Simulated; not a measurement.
# Charge state 0 of V_Li in LiTaF6 (R-3), part 2 of 2

How does the lattice of LiTaF6 (R-3) respond to V_Li at charge 0, and which states lie at the filling edge? The model is a cell of 64 host atoms with 1 Li taken out.

Plane-wave PAW DFT, PBEsol and r2SCAN; relaxation and single points of a defect supercell.

So far: The starting structure; Relaxation, PBEsol.

**3. Single point**

Level of this step: plane-wave PAW DFT, PBEsol; single point of a neutral defect supercell on the structure relaxed with PBEsol.

Defect states can disperse in a cell of this size, so the energy is taken again at a 2×2×2 shifted mesh, on the relaxed structure. This run also reports how far each state near the gap is spread, and the spin density at the nuclei.

The sampling is now a 2×2×2 shifted mesh.

File q0_M1.point/input.yaml:

```yaml
crystal:
  checkpoint: "../q0_M1.relax.run"
  host: checkpoint
basis:
  ecutwfc: 420
  xc_grid: 2
hamiltonian:
  xc: pbesol
kpoints:
  mp_grid: { grid: [2, 2, 2], shift: [0.5, 0.5, 0.5] }
magnetization:
  spin_polarized: true
  initial_magnetization: 1
  spin_locking: { lock_magnetization: hard }
scf:
  occupations: { method: fermi_dirac, width: 0.01 }
  max_iter: 100
output:
  forces: true
  eigenvalues: true
  charged_corrections:
    epsilon: 2.05
    static_epsilon: 6.02
    defect_position: [0.25, 0.75, 0.75]
  eigenstates: { localisation: true }
  populations: true
  efg: {}
checkpoint:
  read: "../q0_M1.relax.run"
  write: "../q0_M1.point.run"
  compress: false
  write_wavefunctions: false
  write_every: 100000
```

Started as:

```console
> dft run input.yaml --threads 4 --pin off --max-ram 6594MiB --backend cpu --events-out ev --progress --plain --runs-dir out
```

Numbers of over 12 decimals in the logs are rounded to 6 here.

The program printed:

```text
[...]
crystal.checkpoint: the structure is that of <dir>, a `relax` run, at its step 5: its result, under pbesol at a charge of 0 e; 63 atoms read, 0 with a starting moment; crystal.structure_sha256 for this input is
Ta: output.efg is read without spin–orbit coupling, which moves field gradients at and beside such atoms by some per cent and up to a factor of two; PAW files take it under magnetization.noncollinear and magnetization.spin_orbit
[...]
Crystal: 63 atoms, lattice volume = 974.976 Å³
Basis set: ecut = 420 eV, 19063 PW (Γ), exchange–correlation on 150×150×150 points (8 copies of the dense FFT grid, shifted against one another)
Bands: 294, of which v1, the nominal top of the filled ones, is band 231 counted from 1 (230 counted from 0)
Symmetry: 1 space group operations
[...]
k-points: 4 of 8 (time reversal used)
[...]
Stability of the state it starts from, as read at its close in the collinear treatment: not read negative (Ritz values of 1 − χ₀K, real part plus size of imaginary part, from 0.96 to 0.98, by its mixing steps under no symmetry); [...]
Starting moments: Σ|m| = 1 μB on 63 of 63 sites; this step starts from the density that it was given
[...]
iter 1 solved again at ethr=3.21e-6 eV; its pass at ethr=3.10e-3 eV (dr2=1.48e-2 eV) is discarded
[...]
SCF iter  14: F=-118360.147677 eV  HF=-118360.147677 eV  |F-HF|=8.15e-10  |Δ(HF+E_count)|=   1.66e-9  Δρ=3.73e-7 (↑1.86e-7 ↓3.73e-7)  dr2=2.45e-9  dr2_m=3.09e-10  M=1.000 μB ∫|m|=1.142 μB  ethr=2.12e-12  ⟨swp⟩=2.0  Hψ=3844  notcnv=0
SCF 1 converged in 14 iterations: F = -118360.147677 eV  dr2 = 2.45e-9
[...]
SCF converged after 14 iterations
[...]
Magnetization: 1.0000 μB (231.0000 up, 230.0000 down)
Absolute magnetization: 1.1426 μB (∫|ρ↑−ρ↓|, with the PAW one-centre terms)
[...]
Per-site moments (μB) at R_I (Å): [(-0.000111082, 0.834577), (-0.00307852, 0.770183), (0.018926, 0.788122), [... 60 left out ...]
Free energy (F): -118360.147677 eV
[...]
Internal energy: -118360.138101 eV  (E = F + TS)
E sigma→0 (E₀):  -118360.142889 eV
Entropy (-TS):   -0.009576 eV (-0.152 meV/atom)
Fermi energy:    -1.061224 (↑ 2.058030, ↓ -1.061243) eV
[...]
--- Forces (eV/Å), atoms counted from 1 ---
  atom   1  Li     0.00036337     0.00041146    -0.00049123
  atom   2  Ta     0.00278682     0.00651369     0.00344937
  [... 15 atoms left out ...]
  atom  18  Ta     0.00022129    -0.00393170    -0.01221805
  [... 7 atoms left out ...]
  atom  26  F      0.00069726     0.00301307    -0.00193637
  atom  27  F     -0.00065018     0.00157153    -0.00404385
  atom  28  F     -0.00157020    -0.00955798    -0.00832258
  atom  29  F     -0.00025969    -0.00289282     0.00204539
  atom  30  F     -0.00009547    -0.00263742     0.00335971
  atom  31  F      0.00188107     0.01099768     0.00818839
  [... 17 atoms left out ...]
  atom  49  Ta     0.00028426    -0.00132978    -0.00095008
  [... 7 atoms left out ...]
  atom  57  Ta    -0.00329225    -0.00411434    -0.00110831
  [... 6 atoms left out ...]
  max |Σ_I F_I| component: 1.06e-5 eV/Å
--- PAW observables at the nuclei: V_zz in 10²¹ V/m², potentials from the cell's mean, atoms counted from 1 ---
  [... 2 lines on atoms farther from the defect left out ...]
  atom   2  Ta V_zz =    -7.402045   η = 0.0304   by run symmetry: allowed
            electrostatic potential = -14478.009138 V   contact ρ = 8144227.528679 e/Å³   contact ρ_s (e/Å³): all electrons -0.169789, valence -0.173040
  [... 30 lines on atoms farther from the defect left out ...]
  atom  18  Ta V_zz =    -7.510430   η = 0.0382   by run symmetry: allowed
[...]
atom  26  F  V_zz =    +1.051928   η = 0.1054   by run symmetry: allowed
[...]
atom  27  F  V_zz =    +1.042673   η = 0.0795   by run symmetry: allowed
[...]
atom  28  F  V_zz =    +1.055905   η = 0.1031   by run symmetry: allowed
[...]
atom  29  F  V_zz =    +1.052793   η = 0.1065   by run symmetry: allowed
[...]
atom  30  F  V_zz =    +1.045257   η = 0.0796   by run symmetry: allowed
[...]
atom  31  F  V_zz =    +1.056563   η = 0.1034   by run symmetry: allowed
[...]
atom  49  Ta V_zz =    -7.343937   η = 0.0463   by run symmetry: allowed
[...]
atom  57  Ta V_zz =    -7.400759   η = 0.0345   by run symmetry: allowed
[...]
--- Band table (eV; the first three rows and the last of 8) ---
[...]
[... further k-points left out ...]
--- Löwdin populations: 63 sites ---
  site symbol       q [e]    m [muB]
     0     Li      2.2407    -0.0003
     1     Ta     10.9240    -0.0109
  [... 15 atoms left out ...]
    17     Ta     10.9240    -0.0108
  [... 7 atoms left out ...]
    25      F      7.3382     0.0536
    26      F      7.3381     0.0540
    27      F      7.3383     0.0529
    28      F      7.3383     0.0536
    29      F      7.3381     0.0539
    30      F      7.3383     0.0528
  [... 17 atoms left out ...]
    48     Ta     10.9240    -0.0109
  [... 7 atoms left out ...]
    56     Ta     10.9240    -0.0109
  [... 6 atoms left out ...]
  spilling = 0.003803 (of n_electrons = 461.000000)
```

Run time: 3.7 min. Hardware: 4 threads of Arm Neoverse V2, shared host; peak memory 5.4 GiB.

Under PBEsol at a 2×2×2 shifted mesh the largest force component on this structure is 0.01 eV/Å.

From eigenstates.tsv, first k-point; energies on the run's zero. The participation number counts the atoms that a state is spread over, of 63; bands count from 0.

```tsv
spin	band	energy (eV)	occupation	participation	largest share on	share
down	225	-1.161	1.00	24.1	F47	0.07
down	226	-1.160	1.00	28.6	F7	0.06
down	227	-1.156	1.00	29.4	F59	0.05
down	228	-1.056	0.37	26.1	F27	0.07
down	229	-1.056	0.36	20.9	F28	0.07
down	230	-1.053	0.30	27.7	F27	0.06
down	231	5.250	0.00	16.3	Ta25	0.14
down	232	5.258	0.00	13.5	Ta25	0.14
down	233	5.259	0.00	12.7	Ta25	0.15
down	234	5.278	0.00	16.6	Ta57	0.10
down	235	5.335	0.00	9.8	Ta33	0.21
up	225	-1.171	1.00	23.4	F47	0.07
up	226	-1.170	1.00	28.2	F7	0.06
up	227	-1.166	1.00	28.8	F59	0.05
up	228	-1.142	1.00	24.0	F27	0.07
up	229	-1.141	1.00	25.2	F28	0.07
up	230	-1.137	1.00	32.6	F28	0.05
up	231	5.251	0.00	16.3	Ta25	0.14
up	232	5.258	0.00	13.5	Ta25	0.14
up	233	5.260	0.00	12.7	Ta25	0.15
up	234	5.278	0.00	16.6	Ta57	0.10
up	235	5.335	0.00	9.9	Ta33	0.21
```

Löwdin populations of the atoms near the centre, and their excess over far atoms of the same element, which can also hold differences between inequivalent host sites (the log counts sites from 0):

```tsv
atom	distance from the centre (Å)	electrons	excess
F26	2.06	7.338	-0.097
F30	2.07	7.338	-0.097
F31	2.07	7.338	-0.097
F27	2.07	7.338	-0.097
F28	2.08	7.338	-0.097
F29	2.08	7.338	-0.097
Ta49	3.92	10.924	0.002
Ta18	3.93	10.924	0.002
```

The largest moments in the atoms' spheres: F27 0.05, F30 0.05, F29 0.05, F26 0.05, F28 0.05, F31 0.05 μB.

Isotropic hyperfine couplings from the contact spin densities (Fermi contact term with core polarisation, no dipolar part), the largest:

```tsv
atom	isotope	distance from the centre (Å)	contact spin density (e/Å³)	A (MHz)
Ta2	181Ta	3.93	-0.170	-13.6
Ta57	181Ta	3.93	-0.170	-13.6
Ta10	181Ta	3.94	-0.169	-13.6
Ta49	181Ta	3.92	-0.169	-13.6
Ta18	181Ta	3.93	-0.168	-13.5
Ta41	181Ta	3.94	-0.168	-13.5
F37	19F	5.85	0.00610	3.8
F36	19F	5.85	0.00610	3.8
F34	19F	5.87	0.00609	3.8
F39	19F	5.87	0.00607	3.8
```

**4. Single point on the relaxed structure, r2SCAN**

r2SCAN on the same structure is run to see how far the result rests on the functional, though not on the errors that semilocal functionals share; the sampling changes too, to the zone centre alone, so differences hold both changes.

The sampling is now the zone centre alone.

File q0_M1.r2scan/input.yaml:

```yaml
crystal:
  checkpoint: "../q0_M1.relax.run"
  host: checkpoint
basis:
  ecutwfc: 500
  xc_grid: 2
hamiltonian:
  xc: r2scan
kpoints:
  mp_grid: { grid: [1, 1, 1] }
magnetization:
  spin_polarized: true
  initial_magnetization: 1
  spin_locking: { lock_magnetization: hard }
scf:
  occupations: { method: fermi_dirac, width: 0.01 }
  max_iter: 100
output:
  forces: true
  eigenvalues: true
  charged_corrections:
    epsilon: 2.05
    static_epsilon: 6.02
    defect_position: [0.25, 0.75, 0.75]
checkpoint:
  write: "../q0_M1.r2scan.run"
  compress: false
  write_wavefunctions: false
  write_every: 100000
```

The program printed:

```text
[...]
Warning: This run holds its total moment fixed (magnetization.spin_locking.lock_magnetization: hard) and mixes its density by anderson or broyden (scf.mixing.algorithm, typed or taken by auto). [...]
[...]
Crystal: 63 atoms, lattice volume = 974.976 Å³
Basis set: ecut = 500 eV, 24741 PW (Γ), exchange–correlation on 180×180×180 points (8 copies of the dense FFT grid, shifted against one another)
Bands: 294, of which v1, the nominal top of the filled ones, is band 231 counted from 1 (230 counted from 0)
Symmetry: 1 space group operations
[...]
k-points: 1
[...]
Starting moments: Σ|m| = 1 μB on 63 of 63 sites
[...]
Internal energy: -119933.975560 eV  (E = F + TS)
E sigma→0 (E₀):  -119933.984964 eV
Entropy (-TS):   -0.018809 eV (-0.299 meV/atom)
Fermi energy:    -1.542901 (↑ 1.805010, ↓ -1.542901) eV
[...]
--- Forces (eV/Å), atoms counted from 1 ---
  atom   1  Li     0.00050669     0.00070583    -0.00028794
  atom   2  Ta     0.01206091     0.01084278    -0.00607510
  [... 15 atoms left out ...]
  atom  18  Ta     0.00117968     0.00782737    -0.00282442
  [... 7 atoms left out ...]
  atom  26  F      0.01490972    -0.00823572     0.01086188
  atom  27  F     -0.01699449    -0.00496442     0.00987075
  atom  28  F      0.00194682     0.00885970     0.00551800
  atom  29  F     -0.01439938     0.00828328    -0.01062978
  atom  30  F      0.01637461     0.00368046    -0.01049096
  atom  31  F     -0.00154315    -0.00737563    -0.00547831
  [... 17 atoms left out ...]
  atom  49  Ta    -0.00843123     0.00593312    -0.00968242
  [... 7 atoms left out ...]
  atom  57  Ta    -0.01276865    -0.00857524     0.00837654
  [... 6 atoms left out ...]
  max |Σ_I F_I| component: 8.06e-4 eV/Å
--- Band table (eV) ---
[...]
[key lines of the parts left out:]
SCF converged after 18 iterations
Magnetization: 1.0000 μB (231.0000 up, 230.0000 down)
Free energy (F): -119933.994369 eV
```

Elapsed: 74 s, on 4 threads; peak memory 2.9 GiB; 4.8 min of CPU time.

Under r2SCAN at the zone centre alone the largest force component on this structure is 0.02 eV/Å. Filled and empty levels lie 0.00 eV apart, against 0.00 eV under PBEsol at the same k-points.

The largest moments in the atoms' spheres: F27 0.05, F30 0.05, F29 0.05, F26 0.05, F28 0.05, F31 0.05 μB.

From the caveats of place-levels on the PBEsol run of this state at a 2×2×2 shifted mesh, each cut to its opening words:

- charge 0 (1 μB): its alignment with the host at atomic sites is doubtful: the mean over the far sites moves by +0.0645 eV from their farther parts to their nearer, more than [...]

**5. What came out**

| Item | Value |
| --- | --- |
| charge | 0 |
| total moment | 1.00 μB, locked in the input |
| energy gained in the first finished relaxation of this state as set up | 0.99 eV, from the randomly displaced start |
| largest displacement from the ideal sites (PBEsol) | 0.09 Å |
| atoms nearest to the centre (PBEsol) | F 2.06, F 2.07, F 2.07, F 2.07, F 2.08, F 2.08 Å |
| states at the filling edge | filled in part |
| largest moment in an atom's sphere | 0.05 μB on F27; 5 others come within a tenth of that |
| largest moment in an atom's sphere | 0.05 μB on F27; 5 others come within a tenth of that |

At charge 0 the cell relaxes by 0.99 eV from its start (a figure that depends in part on that start) in its first finished relaxation; after the last one (PBEsol) atoms stand up to 0.09 Å from the ideal sites. place-levels (PBEsol) holds charge 0 at 1 μB, and puts (+1/0) at 0.00 eV (with band filling) and (0/−1) at 0.42 eV above the valence top, with a gap of 6.35 eV. The energy fell by 0.990 eV from the randomly displaced start; against the sites as typed, F31 ends farthest off, by 0.09 Å, once the mean shift is taken out. Under PBEsol at a 2×2×2 shifted mesh, some levels at the filling edge are filled in part, under a smearing of 0.01 eV. Under PBEsol the spin or a carrier reads as spread out; as far as it is, those hyperfine couplings shrink as the cell grows and aren't those of a centre alone. Limits: PBEsol makes the gap too small and tends to spread out bound carriers; spin–orbit coupling, which can matter with heavy atoms, is left out.

[Logs are printed without paths, hosts, clocks, repeated set-up lines and the standing remarks that a program may print on its own settings, such as how far it seeks lower states.]

[Hosts, paths, dates, database ids (printed as entryN), source tags and the programs' standing remarks are cut or masked in the printed files.]

[A defect's name tells the site on which it was built; relaxed atoms can leave that site.]

[For some hosts the program warned that the k-mesh of the response run may be too coarse for force constants and the static dielectric constant; such warnings are not shown here.]
